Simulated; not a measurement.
# H_i (bond centre, by O) in Al2O3 (R-3c), charge 0

Aim: the structure, spin and electronic states of H_i (bond centre, by O) in Al2O3 (R-3c) with charge 0. The model is a cell of 80 host atoms with 1 H put in.

Calculated with an electronic-structure code; plane-wave PAW DFT, PBEsol; relaxation and single points of a defect supercell.

## 1. Set-up

The cell holds 81 atoms: 32 Al, 48 O and 1 H. Its edges and angles: a = 10.280 Å, b = 10.280 Å, c = 10.280 Å, α = 55.3°, β = 55.3°, γ = 55.3°. It derives from Al2O3 (space group R-3c). Nearest the centre at fractional (0.526, 0.352, 0.449): H81 at 0.00 Å, Al2 at 0.93 Å, O49 at 0.93 Å, O18 at 2.13 Å, O47 at 2.19 Å, O26 at 2.24 Å, Al53 at 2.24 Å, O20 at 2.24 Å.

Coordinates:

```xyz
81
Lattice="4.7739 2.7562 8.6765 -4.7739 2.7562 8.6765 0.0000 -5.5124 8.6765" Properties=species:S:1:pos:R:3 pbc="T T T"
Al    0.0000    0.0000    8.4326
Al    0.0000    0.0000   11.0896
Al    0.0000    0.0000    1.9252
Al    0.0000    0.0000    4.5822
O     0.9268   -1.3781    5.4228
O     1.6569    0.1136    7.5920
O    -1.6569   -0.1136    5.4228
O     0.7301    1.4917    5.4228
O    -0.7301   -1.4917    7.5920
O    -0.9268    1.3781    7.5920
Al    0.0000   -2.7562   12.7708
Al    0.0000   -2.7562   15.4279
Al    0.0000   -2.7562    6.2634
Al    0.0000   -2.7562    8.9205
O     0.9268   -4.1343    9.7611
O     1.6569   -2.6426   11.9302
O    -1.6569   -2.8698    9.7611
O     0.7301   -1.2645    9.7611
O    -0.7301   -4.2479   11.9302
O    -0.9268   -1.3781   11.9302
Al   -2.3869    1.3781   12.7708
Al   -2.3869    1.3781   15.4279
Al   -2.3869    1.3781    6.2634
Al   -2.3869    1.3781    8.9205
O    -1.4601    0.0000    9.7611
O    -0.7301    1.4917   11.9302
O    -4.0438    1.2645    9.7611
O    -1.6569    2.8698    9.7611
O    -3.1170   -0.1136   11.9302
O    -3.3137    2.7562   11.9302
Al   -2.3869   -1.3781   17.1091
Al   -2.3869   -1.3781   19.7662
Al   -2.3869   -1.3781   10.6017
Al   -2.3869   -1.3781   13.2588
O    -1.4601   -2.7562   14.0994
O    -0.7301   -1.2645   16.2685
O    -4.0438   -1.4917   14.0994
O    -1.6569    0.1136   14.0994
O    -3.1170   -2.8698   16.2685
O    -3.3137    0.0000   16.2685
Al    2.3869    1.3781   12.7708
Al    2.3869    1.3781   15.4279
Al    2.3869    1.3781    6.2634
Al    2.3869    1.3781    8.9205
O     3.3137    0.0000    9.7611
O     4.0438    1.4917   11.9302
O     0.7301    1.2645    9.7611
O     3.1170    2.8698    9.7611
O     1.6569   -0.1136   11.9302
O     1.4601    2.7562   11.9302
Al    2.3869   -1.3781   17.1091
Al    2.3869   -1.3781   19.7662
Al    2.3869   -1.3781   10.6017
Al    2.3869   -1.3781   13.2588
O     3.3137   -2.7562   14.0994
O     4.0438   -1.2645   16.2685
O     0.7301   -1.4917   14.0994
O     3.1170    0.1136   14.0994
O     1.6569   -2.8698   16.2685
O     1.4601    0.0000   16.2685
Al    0.0000    2.7562   17.1091
Al    0.0000    2.7562   19.7662
Al    0.0000    2.7562   10.6017
Al    0.0000    2.7562   13.2588
O     0.9268    1.3781   14.0994
O     1.6569    2.8698   16.2685
O    -1.6569    2.6426   14.0994
O     0.7301    4.2479   14.0994
O    -0.7301    1.2645   16.2685
O    -0.9268    4.1343   16.2685
Al    0.0000    0.0000   21.4474
Al    0.0000    0.0000   24.1045
Al    0.0000    0.0000   14.9400
Al    0.0000    0.0000   17.5970
O     0.9268   -1.3781   18.4376
O     1.6569    0.1136   20.6068
O    -1.6569   -0.1136   18.4376
O     0.7301    1.4917   18.4376
O    -0.7301   -1.4917   20.6068
O    -0.9268    1.3781   20.6068
H     0.8281   -0.0562   11.5101
```

The host's dielectric constants go in as inputs: (3.30, 3.30, 3.26) for the electrons alone, (9.72, 9.72, 11.81) with the ions, computed on the host (DFPT, PBEsol).

The cell's shortest repeat is 9.5 Å.

The total moment is held at 1 μB.

## 2. Geometry, PBEsol

The atoms start from small random displacements. Forces are taken at one point at (¼, ¼, ¼). The electron count is odd, so at least one spin is unpaired; this run locks the moment at 1 μB.

q0_M1.relax/input.yaml

```yaml
crystal:
  lattice:
    - [2.38693371, 1.37809682, 4.33826903]
    - [-2.38693371, 1.37809682, 4.33826903]
    - [0.0, -2.75619364, 4.33826903]
  atoms:
    - { symbol: Al, position: [0.64792089, 0.64792089, 0.64792089] }
    - { symbol: Al, position: [0.85207911, 0.85207911, 0.85207911] }
    - { symbol: Al, position: [0.14792089, 0.14792089, 0.14792089] }
    - { symbol: Al, position: [0.35207911, 0.35207911, 0.35207911] }
    - { symbol: O, position: [0.44414023, 0.05585977, 0.75] }
    - { symbol: O, position: [0.94414023, 0.25, 0.55585977] }
    - { symbol: O, position: [0.05585977, 0.75, 0.44414023] }
    - { symbol: O, position: [0.75, 0.44414023, 0.05585977] }
    - { symbol: O, position: [0.25, 0.55585977, 0.94414023] }
    - { symbol: O, position: [0.55585977, 0.94414023, 0.25] }
  supercell: [2, 2, 2]
  defects:
    - { interstitial: { symbol: H, position: [0.525524, 0.35206, 0.448988] } }
basis:
  ecutwfc: 420
  xc_grid: 2
hamiltonian:
  xc: pbesol
kpoints:
  mp_grid: { grid: [1, 1, 1], shift: [0.25, 0.25, 0.25] }
magnetization:
  spin_polarized: true
  initial_magnetization: 1
  spin_locking: { lock_magnetization: hard }
scf:
  occupations: { method: fixed }
  max_iter: 80
output:
  forces: true
  charged_corrections: { epsilon: [3.3, 3.3, 3.26], static_epsilon: [9.72, 9.72, 11.81] }
relax:
  f_tol: 0.02
  max_steps: 80
  random_displacement: { seed: 7572 }
checkpoint:
  write: "../q0_M1.relax.run"
  compress: false
  write_wavefunctions: true
  write_every: 100000
```

Command:

```sh
$ dft run input.yaml --threads 2 --pin off --max-ram 3768MiB --backend cpu --events-out ev --progress --plain --runs-dir out
```

Numbers of over 12 decimals in the logs are rounded to 6 here.

What it wrote:

```text
[... repeated set-up lines and file paths are left out, and long positions are rounded to six places ...]
Engine: dft, aarch64-unknown-linux-gnu
Pseudopotentials: kind: paw
Pseudopotential: Al, paw, valence charge 3, recommended cutoff 420 eV (normal), Al.paw
Pseudopotential: O, paw, valence charge 6, recommended cutoff 420 eV (normal), O.paw
Pseudopotential: H, paw, valence charge 1, recommended cutoff 420 eV (normal), H.paw
Functional definition: PBEsol
  exchange = pbesol_x
  correlation = pbesol_c
Crystal: 81 atoms, lattice volume = 684.980 Å³
Basis set: ecut = 420 eV, 13367 PW (Γ), exchange–correlation on 144×144×144 points (8 copies of the dense FFT grid, shifted against one another)
Bands: 274, of which v1, the nominal top of the filled ones, is band 193 counted from 1 (192 counted from 0)
Symmetry: 1 space group operations
k-points: 1
Non-local potential: Al, projectors of the file, l = 0: 2, l = 1: 2, l = 2: 1
Non-local potential: O, projectors of the file, l = 0: 2, l = 1: 2, l = 2: 1
Non-local potential: H, projectors of the file, l = 0: 2, l = 1: 1
PAW form: soft (Blöchl's): semilocal exchange-correlation on the pseudo side does not see the compensation charge
PAW frozen core: Al, regenerated for the run's functional, and the local potential with it (the file was generated under x = pbe(κ = 0.804, μ = 0.219515), c = pbe(β = 0.066725))
PAW frozen core: O, regenerated for the run's functional, and the local potential with it (the file was generated under x = pbe(κ = 0.804, μ = 0.219515), c = pbe(β = 0.066725))
PAW one-centre angular grid: Al, 110 points (default); XC on 64 Gauss nodes
PAW one-centre angular grid: O, 110 points (default); XC on 64 Gauss nodes
PAW one-centre angular grid: H, 110 points (default); XC on 64 Gauss nodes
Initial density: superposition of atomic densities (chi_scale 0.1, normalization cell, long waves kept (reshape's long-wave potential 0.08 eV rms))
Starting moments: Σ|m| = 1 μB on 81 of 81 sites
Initial wavefunctions: pseudopotential atomic-orbital guess
Functional: x = pbesol(κ = 0.804, μ = 0.123457), c = pbesol(β = 0.046)
SCF iter   1: F=—  HF=-43856.537889 eV  |F-HF|=—  |Δ(HF+E_count)|=         —  Δρ=5.98e-2 (↑5.98e-2 ↓5.91e-2)  dr2=9.24e1  dr2_m=3.60e-1  M=1.000 μB ∫|m|=1.005 μB  β_m=0.30  ethr=3.10e-3  ⟨swp⟩=4.0  Hψ=1784  notcnv=0  defer=158
preconditioner: auto → Resta (q_TF=auto, 2.478 Å⁻¹)  ε∞=3.3  [insulator: Δε(μ)=1.274 eV  Ē_g=18.346 eV  n_scr=174 (ndim 8)  ℏωp=27.8 eV  f_vac=0.000  ε∞_Penn≈3.3]
spin=Collinear: Resta preconditioning applied to the charge; magnetization (m = ρ↑ − ρ↓) channel mixes plain (no charge-response kernel on spin).
SCF iter   2: F=—  HF=-43835.358791 eV  |F-HF|=—  |Δ(HF+E_count)|=    2.12e1  Δρ=2.99e-2 (↑2.99e-2 ↓2.94e-2)  dr2=2.30e1  dr2_m=1.51e-1  M=1.000 μB ∫|m|=1.008 μB  β_m=0.43  ethr=3.10e-3  ⟨swp⟩=2.0  Hψ=931  notcnv=0  defer=158
SCF iter   3: F=—  HF=-43829.109899 eV  |F-HF|=—  |Δ(HF+E_count)|=    6.25e0  Δρ=1.28e-2 (↑1.26e-2 ↓1.28e-2)  dr2=2.16e0  dr2_m=5.02e-3  M=1.000 μB ∫|m|=1.022 μB  β_m=0.68  ethr=3.10e-3  ⟨swp⟩=2.5  Hψ=785  notcnv=0  defer=158
SCF iter   4: F=—  HF=-43828.718223 eV  |F-HF|=—  |Δ(HF+E_count)|=   3.92e-1  Δρ=3.25e-3 (↑3.25e-3 ↓1.47e-3)  dr2=1.44e-1  dr2_m=1.01e-2  M=1.000 μB ∫|m|=1.047 μB  β_m=0.60  ethr=5.60e-4  ⟨swp⟩=2.5  Hψ=676  notcnv=0  defer=159
SCF iter   5: F=—  HF=-43828.700146 eV  |F-HF|=—  |Δ(HF+E_count)|=   1.81e-2  Δρ=6.63e-4 (↑6.63e-4 ↓6.49e-4)  dr2=6.86e-3  dr2_m=1.69e-5  M=1.000 μB ∫|m|=1.039 μB  β_m=0.65  ethr=3.74e-5  ⟨swp⟩=3.5  Hψ=1017  notcnv=0  defer=159
SCF iter   6: F=—  HF=-43828.703299 eV  |F-HF|=—  |Δ(HF+E_count)|=   3.15e-3  Δρ=2.97e-4 (↑2.97e-4 ↓2.61e-4)  dr2=1.40e-3  dr2_m=1.66e-5  M=1.000 μB ∫|m|=1.040 μB  β_m=0.73  ethr=1.78e-6  ⟨swp⟩=3.0  Hψ=862  notcnv=0  defer=159
SCF iter   7: F=—  HF=-43828.703979 eV  |F-HF|=—  |Δ(HF+E_count)|=   6.80e-4  Δρ=8.58e-5 (↑8.58e-5 ↓6.55e-5)  dr2=1.29e-4  dr2_m=3.51e-6  M=1.000 μB ∫|m|=1.040 μB  β_m=0.82  ethr=3.65e-7  ⟨swp⟩=2.0  Hψ=783  notcnv=0  defer=159
SCF iter   8: F=—  HF=-43828.704028 eV  |F-HF|=—  |Δ(HF+E_count)|=   4.91e-5  Δρ=3.80e-5 (↑3.80e-5 ↓3.75e-5)  dr2=3.07e-5  dr2_m=8.09e-9  M=1.000 μB ∫|m|=1.040 μB  β_m=0.74  ethr=3.35e-8  ⟨swp⟩=2.0  Hψ=779  notcnv=0  defer=159
SCF iter   9: F=-43828.704025 eV  HF=-43828.704025 eV  |F-HF|=8.90e-7  |Δ(HF+E_count)|=   2.55e-6  Δρ=1.10e-5 (↑1.10e-5 ↓1.07e-5)  dr2=2.71e-6  dr2_m=5.72e-9  M=1.000 μB ∫|m|=1.040 μB  ethr=2.60e-9  ⟨swp⟩=4.0  Hψ=1567  notcnv=0
SCF 1 converged in 9 iterations: F = -43828.704025 eV  dr2 = 2.71e-6
  greatest PAW one-centre occupation: 0.899 electrons in one spin orbital (limit 2), on the O atom at site 48 (counted from 0), in its partial waves of l = 0
relax step   1: F+E_penalty+E_count = -43828.70402457 eV  Δ(F+E_penalty+E_count) = +0.000e0 eV  max|allowed force component| = 3.495e1 eV/Å  Δτ_max = 0.0000 Å  (9 SCF iters, dr2 threshold 1.00e-5 eV, accepted)
[... the SCF cycles and remarks between the steps are left out from here to the last step ...]
relax step   2: F+E_penalty+E_count = -43836.29107986 eV  Δ(F+E_penalty+E_count) = -7.587e0 eV  max|allowed force component| = 1.574e1 eV/Å  Δτ_max = 0.1255 Å  (6 SCF iters, dr2 threshold 1.00e-4 eV, accepted)
relax step   3: F+E_penalty+E_count = -43838.96926428 eV  Δ(F+E_penalty+E_count) = -2.678e0 eV  max|allowed force component| = 1.003e1 eV/Å  Δτ_max = 0.2000 Å  (6 SCF iters, dr2 threshold 1.00e-4 eV, accepted)
relax step   4: F+E_penalty+E_count = -43840.83904420 eV  Δ(F+E_penalty+E_count) = -1.870e0 eV  max|allowed force component| = 2.356e0 eV/Å  Δτ_max = 0.1927 Å  (6 SCF iters, dr2 threshold 1.00e-4 eV, accepted)
relax step   5: F+E_penalty+E_count = -43841.40402927 eV  Δ(F+E_penalty+E_count) = -5.650e-1 eV  max|allowed force component| = 6.885e-1 eV/Å  Δτ_max = 0.2000 Å  (5 SCF iters, dr2 threshold 1.00e-4 eV, accepted)
relax step   6: F+E_penalty+E_count = -43841.55671600 eV  Δ(F+E_penalty+E_count) = -1.527e-1 eV  max|allowed force component| = 6.607e-1 eV/Å  Δτ_max = 0.2000 Å  (6 SCF iters, dr2 threshold 2.96e-5 eV, accepted)
relax step   7: F+E_penalty+E_count = -43841.70209793 eV  Δ(F+E_penalty+E_count) = -1.454e-1 eV  max|allowed force component| = 7.694e-1 eV/Å  Δτ_max = 0.1953 Å  (6 SCF iters, dr2 threshold 3.73e-5 eV, accepted)
relax step   8: F+E_penalty+E_count = -43841.85843069 eV  Δ(F+E_penalty+E_count) = -1.563e-1 eV  max|allowed force component| = 8.365e-1 eV/Å  Δτ_max = 0.1953 Å  (5 SCF iters, dr2 threshold 1.00e-4 eV, accepted)
relax step   9: F+E_penalty+E_count = -43842.07300932 eV  Δ(F+E_penalty+E_count) = -2.146e-1 eV  max|allowed force component| = 7.984e-1 eV/Å  Δτ_max = 0.1954 Å  (5 SCF iters, dr2 threshold 1.00e-4 eV, accepted)
relax step  10: F+E_penalty+E_count = -43842.28845633 eV  Δ(F+E_penalty+E_count) = -2.154e-1 eV  max|allowed force component| = 7.799e-1 eV/Å  Δτ_max = 0.1972 Å  (5 SCF iters, dr2 threshold 1.00e-4 eV, accepted)
relax step  11: F+E_penalty+E_count = -43842.54282891 eV  Δ(F+E_penalty+E_count) = -2.544e-1 eV  max|allowed force component| = 3.935e-1 eV/Å  Δτ_max = 0.1951 Å  (5 SCF iters, dr2 threshold 1.00e-4 eV, accepted)
relax step  12: F+E_penalty+E_count = -43842.68485209 eV  Δ(F+E_penalty+E_count) = -1.420e-1 eV  max|allowed force component| = 1.385e-1 eV/Å  Δτ_max = 0.2000 Å  (6 SCF iters, dr2 threshold 3.94e-5 eV, accepted)
relax step  13: F+E_penalty+E_count = -43842.69923550 eV  Δ(F+E_penalty+E_count) = -1.438e-2 eV  max|allowed force component| = 1.126e-2 eV/Å  Δτ_max = 0.0861 Å  (6 SCF iters, dr2 threshold 2.38e-6 eV, accepted)
iter 1 solved again at ethr=8.03e-11 eV; its pass at ethr=3.10e-3 eV (dr2=3.09e-7 eV) is discarded
SCF iter   1: F=—  HF=-43842.699236 eV  |F-HF|=—  |Δ(HF+E_count)|=         —  Δρ=4.35e-6 (↑3.89e-6 ↓4.35e-6)  dr2=3.09e-7  dr2_m=1.23e-8  M=1.000 μB ∫|m|=1.058 μB  β_m=0.30  ethr=8.03e-11  ⟨swp⟩=1.0  Hψ=1246  notcnv=0  defer=154
iter 2 did not close the SCF: its close was put off for a magnetic moment that had not settled (scf_convergence_deferred on its scf_iter line)
SCF iter   2: F=-43842.699236 eV  HF=-43842.699236 eV  |F-HF|=1.42e-8  |Δ(HF+E_count)|=   3.60e-8  Δρ=2.43e-6 (↑1.92e-6 ↓2.43e-6)  dr2=8.83e-8  dr2_m=7.30e-9  M=1.000 μB ∫|m|=1.058 μB  β_m=0.44  ethr=2.60e-11  ⟨swp⟩=2.0  Hψ=1428  notcnv=0
iter 3 did not close the SCF: its close was put off for a magnetic moment that had not settled (scf_convergence_deferred on its scf_iter line)
SCF iter   3: F=-43842.699236 eV  HF=-43842.699236 eV  |F-HF|=1.93e-9  |Δ(HF+E_count)|=   9.50e-9  Δρ=1.04e-6 (↑7.59e-7 ↓1.04e-6)  dr2=1.67e-8  dr2_m=1.93e-9  M=1.000 μB ∫|m|=1.058 μB  β_m=0.69  ethr=2.29e-11  ⟨swp⟩=1.5  Hψ=1239  notcnv=0
SCF iter   4: F=-43842.699236 eV  HF=-43842.699236 eV  |F-HF|=1.02e-10  |Δ(HF+E_count)|=   6.23e-9  Δρ=1.54e-7 (↑1.40e-7 ↓1.54e-7)  dr2=3.49e-10  dr2_m=2.23e-11  M=1.000 μB ∫|m|=1.058 μB  ethr=4.34e-12  ⟨swp⟩=1.0  Hψ=1271  notcnv=0
SCF 14 converged in 4 iterations: F = -43842.699236 eV  dr2 = 3.49e-10
relax step  14: F+E_penalty+E_count = -43842.69923565 eV  Δ(F+E_penalty+E_count) = -1.491e-7 eV  max|allowed force component| = 1.128e-2 eV/Å  Δτ_max = 0.0000 Å  (4 SCF iters, accepted)
NSCF: frozen V_eff on 1 k-points
the band table was solved once a step of the walk had ended and its energy, with any forces and stress, was formed, with the checks that follow a solve (2794 applications of the Hamiltonian). They found nothing against the state; [...]
SCF converged after 4 iterations
Magnetization: 1.0000 μB (193.0000 up, 192.0000 down)
Absolute magnetization: 1.0587 μB (∫|ρ↑−ρ↓|, with the PAW one-centre terms)
Spin contamination: 0.0017 ħ² per cell (⟨S²⟩ above its minimum at these occupations)
Per-site moments (μB) at R_I (Å): [(4.457953293712752e-6, 0.767485), (0.0023687, 0.779075), (7.5153111682475e-5, 0.767442), [... 78 left out ...]
Free energy (F): -43842.699236 eV
Harris-Foulkes:  -43842.699236 eV  (|F-HF|=1.02e-10)
Internal energy: -43842.699236 eV  (E = F + TS)
E sigma→0 (E₀):  -43842.699236 eV
Fermi energy:    10.208137 (↑ 10.208137, ↓ 7.528303) eV
--- Per-component energies (eV) ---
  E_band       = 481.942746
  E_kinetic    = 9444.618651
  E_local      = -15793.309330  (includes V_loc(G=0)·N_el)
  E_nonlocal   = 2613.823895
  E_hartree    = 5818.215849
  E_xc         = -4856.742191
  E_vxc        = -5554.059177  (∫ρ·V_xc dr)
  E_paw        = -21895.329801  (= ΣΔE_a)
  E_vpaw       = -1865.682710  (= ΣTr[D̂ρ^β])
  E_aug_tail   = 0.120181  (compensation charges beyond the density's cutoff)
  E_ewald      = -19176.402759
  E_core_change = 2.306268  (= ΣΔE_core)
  E_smearing   = -0.000000  (= −TS)
  E_closure    = 0.000000  (closes the sum)
  Σ components = -43842.699236   (vs F -43842.699236, Δ=0.00e0)
--- Forces (eV/Å), atoms counted from 1 ---
  atom   1  Al    -0.00157583    -0.00432391     0.01127583
  atom   2  Al    -0.00189016    -0.00637348     0.00948121
  [... 15 atoms left out ...]
  atom  18  O      0.00209765    -0.00142638    -0.00174545
  [... 1 atom left out ...]
  atom  20  O     -0.00262667    -0.00586437     0.00484849
  [... 5 atoms left out ...]
  atom  26  O     -0.00026139     0.00465454    -0.00105112
  [... 14 atoms left out ...]
  atom  41  Al    -0.01025662    -0.00703511    -0.00051222
  [... 5 atoms left out ...]
  atom  47  O      0.00180758     0.00403452    -0.00351216
  [... 1 atom left out ...]
  atom  49  O      0.00427812     0.00010862    -0.00057060
  [... 3 atoms left out ...]
  atom  53  Al    -0.00601650     0.00492247     0.00032758
  atom  54  Al    -0.00764579     0.00563949    -0.00385904
  [... 26 atoms left out ...]
  atom  81  H     -0.01041559     0.00402711     0.00314482
  max |Σ_I F_I| component: 1.04e-5 eV/Å
--- Band table (eV) ---
  k-point 0 ↑: bands = ["-11.5093", "-10.9864", "-10.5213", "-10.5208", [... 266 left out ...] "20.6289", "20.6293", "20.7173", "20.7178"]
  k-point 0 ↓: bands = ["-11.4972", "-10.9747", "-10.5093", "-10.5088", [... 266 left out ...] "20.6366", "20.6573", "20.7243", "20.7248"]
--- Relaxed structure (14 steps of the walk, 14 accepted, 0 SCFs on fresh bases) ---
  F+E_penalty+E_count = -43842.69923565 eV   max|allowed force component| = 1.128e-2 eV/Å
  atoms:
    - { symbol: Al, position: [0.324584, 0.322098, 0.322856] }
    - { symbol: Al, position: [0.426587, 0.424105, 0.424823] }
    [... 15 atoms left out ...]
    - { symbol: O, position: [0.375722, 0.220064, 0.526722] }
    [... 1 atom left out ...]
    - { symbol: O, position: [0.273136, 0.467972, 0.627987] }
    [... 5 atoms left out ...]
    - { symbol: O, position: [0.470476, 0.627216, 0.271454] }
    [... 14 atoms left out ...]
    - { symbol: Al, position: [0.826331, 0.321532, 0.321673] }
    [... 5 atoms left out ...]
    - { symbol: O, position: [0.528419, 0.373243, 0.220868] }
    [... 1 atom left out ...]
    - { symbol: O, position: [0.629762, 0.270555, 0.468757] }
    [... 3 atoms left out ...]
    - { symbol: Al, position: [0.574868, 0.070890, 0.572521] }
    - { symbol: Al, position: [0.677591, 0.172153, 0.675295] }
    [... 26 atoms left out ...]
    - { symbol: H, position: [0.500933, 0.497162, 0.499063] }
```

Run time: 6.1 min. Hardware: 2 threads of Arm Neoverse V2, shared host; peak memory 2.3 GiB; 12 min of CPU time.

Step by step:

| step | energy less that of the first step (eV) | largest force component (eV/Å) |
| --- | --- | --- |
| 1 | 0.0000 | 34.9509 |
| 2 | -7.5871 | 15.7352 |
| 3 | -10.2652 | 10.0282 |
| 4 | -12.1350 | 2.3561 |
| 5 | -12.7000 | 0.6885 |
| 6 | -12.8527 | 0.6607 |
| 7 | -12.9981 | 0.7694 |
| 8 | -13.1544 | 0.8365 |
| 9 | -13.3690 | 0.7984 |
| 10 | -13.5844 | 0.7799 |
| 11 | -13.8388 | 0.3935 |
| 12 | -13.9808 | 0.1385 |
| 13 | -13.9952 | 0.0113 |
| 14 | -13.9952 | 0.0113 |

The atoms that moved most (Å, from the sites as typed, ahead of the random displacement, the mean shift of all atoms taken out):

| atom | dx | dy | dz | length |
| --- | --- | --- | --- | --- |
| H81 | -0.812 | 0.053 | 1.485 | 1.693 |
| O49 | 0.056 | 0.008 | -0.046 | 0.073 |
| O20 | -0.005 | -0.044 | -0.046 | 0.064 |
| O26 | -0.020 | 0.034 | -0.046 | 0.061 |
| O57 | 0.040 | -0.036 | 0.009 | 0.055 |
| O65 | 0.025 | 0.043 | 0.009 | 0.050 |
| O38 | -0.035 | -0.009 | 0.008 | 0.037 |
| Al54 | 0.024 | -0.005 | -0.022 | 0.033 |

The largest force component ends at 0.0113 eV/Å, within the tolerance of 0.02 eV/Å. The energy fell by 14.00 eV, counted from the randomly displaced start.

Neighbours of H81 at the end:

| atom | distance (Å) |
| --- | --- |
| Al2 | 1.923 |
| Al73 | 1.925 |
| O49 | 2.031 |
| O57 | 2.033 |
| O65 | 2.035 |
| O20 | 2.036 |
| O26 | 2.039 |
| O38 | 2.041 |

[end of part 1 of 2]

[Logs are printed without paths, hosts, clocks, repeated set-up lines and the standing remarks that a program may print on its own settings, such as how far it seeks lower states.]

[Hosts, paths, dates, database ids (printed as entryN), source tags and the programs' standing remarks are cut or masked in the printed files.]

[A defect's name tells the site on which it was built; relaxed atoms can leave that site.]

[For some hosts the program warned that the k-mesh of the response run may be too coarse for force constants and the static dielectric constant; such warnings are not shown here.]
